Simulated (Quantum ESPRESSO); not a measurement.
**Band extrema and thermoelectric coefficients of AgI (Iodargyrite)**

Aim: where do the bands of AgI (Iodargyrite) have their extrema, how heavy are electrons and holes, and what Seebeck coefficient follows?

Program: Quantum ESPRESSO 7.5. Level of theory: DFT PBEsol, scalar-relativistic, plane waves, PseudoDojo norm-conserving pseudopotentials. Results are calculated unless marked as measured.

The database entry behind the starting cell is an old determination (1935), so it need not match the best structure at ambient conditions.

### 1. The starting structure

It takes space group P6_3mc (No. 186, hexagonal). The conventional cell has a = 4.590 Å, b = 4.590 Å, c = 7.520 Å, α = 90.00°, β = 90.00°, γ = 120.00°. Nearest to Ag lie 4 I at 2.78 to 2.82 Å. Nearest to I lie 4 Ag at 2.78 to 2.82 Å. Farther neighbours and most contacts between anions are not listed.

### 2. A first look on a coarse mesh

A cheap first run: it tells metal from semiconductor and sets the mesh and the occupations of what follows.

probe.in reads:

```
&control
   calculation = 'scf'
   prefix = 'x'
   outdir = './tmp'
   pseudo_dir = './pseudo'
   tprnfor = .true.
   tstress = .true.
   verbosity = 'high'
/
&system
   ibrav = 0
   nat = 4
   ntyp = 2
   ecutwfc = 82.0
   occupations = 'smearing'
   smearing = 'gaussian'
   degauss = 0.01
/
&electrons
   conv_thr = 1.0d-07
   mixing_beta = 0.7
   electron_maxstep = 100
/
ATOMIC_SPECIES
 Ag    107.8682  Ag.upf
 I     126.9045  I.upf
CELL_PARAMETERS angstrom
     4.590000000    0.000000000    0.000000000
    -2.295000000    3.975057000    0.000000000
     0.000000000    0.000000000    7.520000000
ATOMIC_POSITIONS crystal
 Ag     0.666667000   0.333333000   0.630000000
 Ag     0.333333000   0.666667000   0.130000000
 I      0.666667000   0.333333000   0.000000000
 I      0.333333000   0.666667000   0.500000000
K_POINTS automatic
 6 6 4 0 0 0
```

Started as:

```bash
OMP_NUM_THREADS=1 mpirun -n 4 pw.x -nk 4 -in probe.in > probe.out
```

Output:

```text
Program PWSCF v.7.5

     This program is part of the open-source Quantum ESPRESSO suite
     for quantum simulation of materials; please cite
         "P. Giannozzi et al., J. Phys.:Condens. Matter 21 395502 (2009);
         "P. Giannozzi et al., J. Phys.:Condens. Matter 29 465901 (2017);
         "P. Giannozzi et al., J. Chem. Phys. 152 154105 (2020);
     in publications or presentations arising from this work. More details at

     Message from routine setup:
     using ibrav=0 with symmetry is DISCOURAGED, use correct ibrav instead

     G-vector sticks info
     --------------------
     sticks:   dense  smooth     PW     G-vecs:    dense   smooth      PW
     Sum        1687    1687    475                92775    92775   13837

     Using Slab Decomposition

     bravais-lattice index     =            0
     lattice parameter (alat)  =       8.6738  a.u.
     unit-cell volume          =     925.9137 (a.u.)^3
     number of atoms/cell      =            4
     number of atomic types    =            2
     number of electrons       =        52.00
     number of Kohn-Sham states=           31
     kinetic-energy cutoff     =      82.0000  Ry
     charge density cutoff     =     328.0000  Ry
     scf convergence threshold =      1.0E-07
     mixing beta               =       0.7000
     number of iterations used =            8  plain     mixing
     Exchange-correlation= PBESOL
                           (   1   4  10   8   0   0   0)

     celldm(1)=   8.673843  celldm(2)=   0.000000  celldm(3)=   0.000000
     celldm(4)=   0.000000  celldm(5)=   0.000000  celldm(6)=   0.000000

     crystal axes: (cart. coord. in units of alat)
               a(1) = (   1.000000   0.000000   0.000000 )
               a(2) = (  -0.500000   0.866025   0.000000 )
               a(3) = (   0.000000   0.000000   1.638344 )

     reciprocal axes: (cart. coord. in units 2 pi/alat)
               b(1) = (  1.000000  0.577350 -0.000000 )
               b(2) = (  0.000000  1.154700  0.000000 )
               b(3) = (  0.000000 -0.000000  0.610372 )

     PseudoPot. # 1 for Ag read from file:
     ./pseudo/Ag.upf
     Pseudo is Norm-conserving + core correction, Zval = 19.0
     Using radial grid of 1538 points,  6 beta functions with:
                l(1) =   0
                l(2) =   0
                l(3) =   1
                l(4) =   1
                l(5) =   2
                l(6) =   2

     PseudoPot. # 2 for I  read from file:
     ./pseudo/I.upf
     Pseudo is Norm-conserving + core correction, Zval =  7.0
     Using radial grid of 1182 points,  6 beta functions with:
                l(1) =   0
                l(2) =   0
                l(3) =   1
                l(4) =   1
                l(5) =   2
                l(6) =   2

     atomic species   valence    mass     pseudopotential
     Ag               19.00   107.86820     Ag( 1.00)
     I                 7.00   126.90450     I ( 1.00)

     12 Sym. Ops. (no inversion) found ( 6 have fractional translation)

                                    s                        frac. trans.

      isym =  1     identity

 cryst.   s( 1) = (     1          0          0      )
                  (     0          1          0      )
                  (     0          0          1      )

 cart.    s( 1) = (  1.0000000  0.0000000  0.0000000 )
                  (  0.0000000  1.0000000  0.0000000 )
                  (  0.0000000  0.0000000  1.0000000 )

      isym =  2     180 deg rotation - cart. axis [0,0,1]

 cryst.   s( 2) = (    -1          0          0      )    f =( -0.0000000 )
                  (     0         -1          0      )       ( -0.0000000 )
                  (     0          0          1      )       (  0.5000000 )

 cart.    s( 2) = ( -1.0000000  0.0000000  0.0000000 )    f =( -0.0000000 )
                  (  0.0000000 -1.0000000  0.0000000 )       ( -0.0000000 )
                  (  0.0000000  0.0000000  1.0000000 )       (  0.8191721 )

      isym =  3      60 deg rotation - cryst. axis [0,0,1]

 cryst.   s( 3) = (     1          1          0      )    f =( -0.0000010 )
                  (    -1          0          0      )       (  0.0000000 )
                  (     0          0          1      )       (  0.5000000 )

 cart.    s( 3) = (  0.5000000 -0.8660253  0.0000000 )    f =( -0.0000010 )
                  (  0.8660255  0.5000000  0.0000000 )       (  0.0000000 )
                  (  0.0000000  0.0000000  1.0000000 )       (  0.8191721 )

      isym =  4      60 deg rotation - cryst. axis [0,0,-1]

 cryst.   s( 4) = (     0         -1          0      )    f =(  0.0000000 )
                  (     1          1          0      )       (  0.0000010 )
                  (     0          0          1      )       (  0.5000000 )

 cart.    s( 4) = (  0.5000000  0.8660253  0.0000000 )    f =( -0.0000005 )
                  ( -0.8660255  0.5000000  0.0000000 )       (  0.0000009 )
                  (  0.0000000  0.0000000  1.0000000 )       (  0.8191721 )

      isym =  5     120 deg rotation - cryst. axis [0,0,1]

 cryst.   s( 5) = (     0          1          0      )
                  (    -1         -1          0      )
                  (     0          0          1      )

 cart.    s( 5) = ( -0.5000000 -0.8660253  0.0000000 )
                  (  0.8660255 -0.5000000  0.0000000 )
                  (  0.0000000  0.0000000  1.0000000 )

      isym =  6     120 deg rotation - cryst. axis [0,0,-1]

 cryst.   s( 6) = (    -1         -1          0      )
                  (     1          0          0      )
                  (     0          0          1      )

 cart.    s( 6) = ( -0.5000000  0.8660253  0.0000000 )
                  ( -0.8660255 -0.5000000  0.0000000 )
                  (  0.0000000  0.0000000  1.0000000 )

      isym =  7     inv. 180 deg rotation - cart. axis [0,1,0]

 cryst.   s( 7) = (     1          0          0      )    f =( -0.0000010 )
                  (    -1         -1          0      )       ( -0.0000000 )
                  (     0          0          1      )       (  0.5000000 )

 cart.    s( 7) = (  1.0000000  0.0000000  0.0000000 )    f =( -0.0000010 )
                  (  0.0000000 -1.0000000  0.0000000 )       ( -0.0000000 )
                  (  0.0000000  0.0000000  1.0000000 )       (  0.8191721 )

      isym =  8     inv. 180 deg rotation - cart. axis [1,0,0]

 cryst.   s( 8) = (    -1          0          0      )
                  (     1          1          0      )
                  (     0          0          1      )

 cart.    s( 8) = ( -1.0000000  0.0000000  0.0000000 )
[...]
k = 0.0000-0.5774-0.3052 ( 11572 PWs)   bands (ev):

[...]
occupation numbers
[...]
k = 0.1667 0.2887 0.0000 ( 11621 PWs)   bands (ev):

[...]
occupation numbers
[...]
k = 0.1667 0.2887 0.1526 ( 11621 PWs)   bands (ev):

[...]
occupation numbers
[...]
k = 0.1667 0.2887-0.3052 ( 11610 PWs)   bands (ev):

[...]
occupation numbers
[...]
k = 0.1667 0.4811 0.0000 ( 11601 PWs)   bands (ev):

[...]
occupation numbers
[...]
k = 0.1667 0.4811 0.1526 ( 11597 PWs)   bands (ev):

[...]
occupation numbers
[...]
k = 0.1667 0.4811-0.3052 ( 11576 PWs)   bands (ev):

[...]
4.3195   4.3195   9.0782   9.0782  10.6149  10.6149  11.7564

     occupation numbers
[...]
1.0000   1.0000   0.0000   0.0000   0.0000   0.0000   0.0000

          k = 0.3333 0.5774 0.0000 ( 11646 PWs)   bands (ev):

[...]
3.9409   4.2049   9.7156   9.9298   9.9298  12.1982  12.1997

     occupation numbers
[...]
1.0000   1.0000   0.0000   0.0000   0.0000   0.0000   0.0000

          k = 0.3333 0.5774 0.1526 ( 11607 PWs)   bands (ev):

[...]
4.1376   4.1377   9.6459   9.6459  10.1002  11.5679  11.5684

     occupation numbers
[...]
1.0000   1.0000   1.0000   1.0000   1.0000   1.0000   1.0000   1.0000
     1.0000   1.0000   1.0000   1.0000   1.0000   1.0000   1.0000   1.0000
     1.0000   1.0000   0.0000   0.0000   0.0000   0.0000   0.0000

          k = 0.3333 0.5774-0.3052 ( 11622 PWs)   bands (ev):

   -85.0197 -85.0196 -48.5605 -48.5604 -48.5538 -48.5538 -48.5537 -48.5537
    -7.0079  -7.0078   1.2185   1.2185   1.4335   1.4336   1.7073   1.7073
     2.3795   2.3795   2.6061   2.6061   2.7306   2.7307   3.5604   3.5605
     4.3404   4.3405   9.3243   9.3243  11.0386  11.0386  11.3451

     occupation numbers
     1.0000   1.0000   1.0000   1.0000   1.0000   1.0000   1.0000   1.0000
     1.0000   1.0000   1.0000   1.0000   1.0000   1.0000   1.0000   1.0000
     1.0000   1.0000   1.0000   1.0000   1.0000   1.0000   1.0000   1.0000
     1.0000   1.0000   0.0000   0.0000   0.0000   0.0000   0.0000

     the Fermi energy is     6.0382 ev

!    total energy              =    -671.45085381 Ry
     estimated scf accuracy    <       0.00000006 Ry
     smearing contrib. (-TS)   =      -0.00000000 Ry
     internal energy E=F+TS    =    -671.45085381 Ry

     The total energy is F=E-TS. E is the sum of the following terms:
     one-electron contribution =    -472.41219643 Ry
     hartree contribution      =     249.38135035 Ry
     xc contribution           =    -107.84790949 Ry
     ewald contribution        =    -340.57209825 Ry

     convergence has been achieved in   7 iterations

     Forces acting on atoms (cartesian axes, Ry/au):

     atom    1 type  1   force =     0.00000000   -0.00000000   -0.00314251
     atom    2 type  1   force =     0.00000000    0.00000000   -0.00314251
     atom    3 type  2   force =     0.00000000    0.00000000    0.00314251
     atom    4 type  2   force =     0.00000000    0.00000000    0.00314251
     The non-local contrib.  to forces
     atom    1 type  1   force =     0.00000000    0.00000000   -0.01208662
     atom    2 type  1   force =     0.00000000   -0.00000000   -0.01208662
     atom    3 type  2   force =     0.00000000   -0.00000000   -0.00172198
     atom    4 type  2   force =     0.00000000    0.00000000   -0.00172198
     The ionic contribution  to forces
     atom    1 type  1   force =    -0.00003090    0.00001609    0.01609613
     atom    2 type  1   force =     0.00003090   -0.00001609    0.01609613
     atom    3 type  2   force =    -0.00002760    0.00001446   -0.01609613
     atom    4 type  2   force =     0.00002760   -0.00001446   -0.01609613
     The local contribution  to forces
     atom    1 type  1   force =    -0.00054906    0.00031817   -0.00778345
     atom    2 type  1   force =     0.00164717   -0.00095216   -0.00780362
     atom    3 type  2   force =    -0.00000182    0.00000230    0.02110659
     atom    4 type  2   force =     0.00000545   -0.00000440    0.02114055
     The core correction contribution to forces
[...]
The Hubbard contrib.    to forces
     atom    1 type  1   force =     0.00000000    0.00000000    0.00000000
     atom    2 type  1   force =     0.00000000    0.00000000    0.00000000
     atom    3 type  2   force =     0.00000000    0.00000000    0.00000000
     atom    4 type  2   force =     0.00000000    0.00000000    0.00000000
     The SCF correction term to forces
     atom    1 type  1   force =    -0.00000003    0.00000002   -0.00005917
     atom    2 type  1   force =     0.00000009   -0.00000005   -0.00005917
     atom    3 type  2   force =    -0.00000000    0.00000000   -0.00000005
     atom    4 type  2   force =     0.00000000   -0.00000000   -0.00000005

     Total force =     0.006285     Total SCF correction =     0.000084

     Computing stress (Cartesian axis) and pressure

          total   stress  (Ry/bohr**3)                   (kbar)     P=       -6.74
  -0.00005670  -0.00000000   0.00000000           -8.34       -0.00        0.00
  -0.00000000  -0.00005670   0.00000000           -0.00       -8.34        0.00
  -0.00000000  -0.00000000  -0.00002408           -0.00       -0.00       -3.54

     kinetic stress (kbar)  23845.01      0.00      0.00
                                0.00  23845.01     -0.00
                                0.00     -0.00  23822.43

     local   stress (kbar) -16215.44     -0.03      0.00
                               -0.03 -16215.48     -0.00
                                0.00     -0.00 -17998.33

     nonloc. stress (kbar)   2175.36     -0.00      0.00
                               -0.00   2175.36      0.00
                                0.00     -0.00   2180.35

     hartree stress (kbar)  12985.99     -0.00      0.00
                               -0.00  12985.99     -0.00
                                0.00     -0.00  13648.63

     exc-cor stress (kbar)   2753.31      0.00     -0.00
                                0.00   2753.31      0.00
                               -0.00      0.00   2754.00

     corecor stress (kbar)  -7135.58     -0.00     -0.00
                               -0.00  -7135.58      0.00
                               -0.00      0.00  -7135.98

     ewald   stress (kbar) -18417.00      0.04      0.00
                                0.04 -18416.95     -0.00
                                0.00     -0.00 -17274.64

     hubbard stress (kbar)      0.00      0.00      0.00
                                0.00      0.00      0.00
                                0.00      0.00      0.00

     DFT-D   stress (kbar)      0.00      0.00      0.00
[...]
XDM     stress (kbar)      0.00      0.00      0.00
[...]
dft-nl  stress (kbar)      0.00      0.00      0.00
                                0.00      0.00      0.00
                                0.00      0.00      0.00

     TS-vdW  stress (kbar)      0.00      0.00      0.00
                                0.00      0.00      0.00
                                0.00      0.00      0.00

     MDB     stress (kbar)      0.00      0.00      0.00
                                0.00      0.00      0.00
                                0.00      0.00      0.00

     3D-RISM stress (kbar)      0.00      0.00      0.00
                                0.00      0.00      0.00
                                0.00      0.00      0.00

     Writing all to output data dir ./tmp/x.save/ :
     XML data file, charge density, pseudopotentials, collected wavefunctions

   JOB DONE.
```

Wall time 19 s (4 MPI ranks of Intel Xeon 6975P-C (Granite Rapids), shared host); peak memory 0.18 GiB; 75 s of CPU time.

This step gave:

| Quantity | Value |
| --- | --- |
| free energy | -9135.5543 eV |
| energy per atom | -2283.8886 eV |
| volume per atom | 34.30 Å³ |
| pressure | -0.6740 GPa |
| gap on the ground-state mesh | 1.237 eV |

Force by atom:

| atom | x (eV/Å) | y (eV/Å) | z (eV/Å) | size |
| --- | --- | --- | --- | --- |
| Ag1 | 0.0000 | 0.0000 | -0.0808 | 0.0808 |
| Ag2 | 0.0000 | 0.0000 | -0.0808 | 0.0808 |
| I3 | 0.0000 | 0.0000 | 0.0808 | 0.0808 |
| I4 | 0.0000 | 0.0000 | 0.0808 | 0.0808 |

The cell starts near rest (-0.7 GPa), and the mesh shows a gap of 1.24 eV.

(Continued in part 2 of 4.)

[Launcher and loader lines and one remark on files are left out of these logs.]

[Logs are printed without paths, hosts, clocks, repeated set-up lines and the standing remarks that a program may print on its own settings, such as how far it seeks lower states.]

[Hosts, paths, dates, database ids (printed as entryN), source tags and the programs' standing remarks are cut or masked in the printed files.]
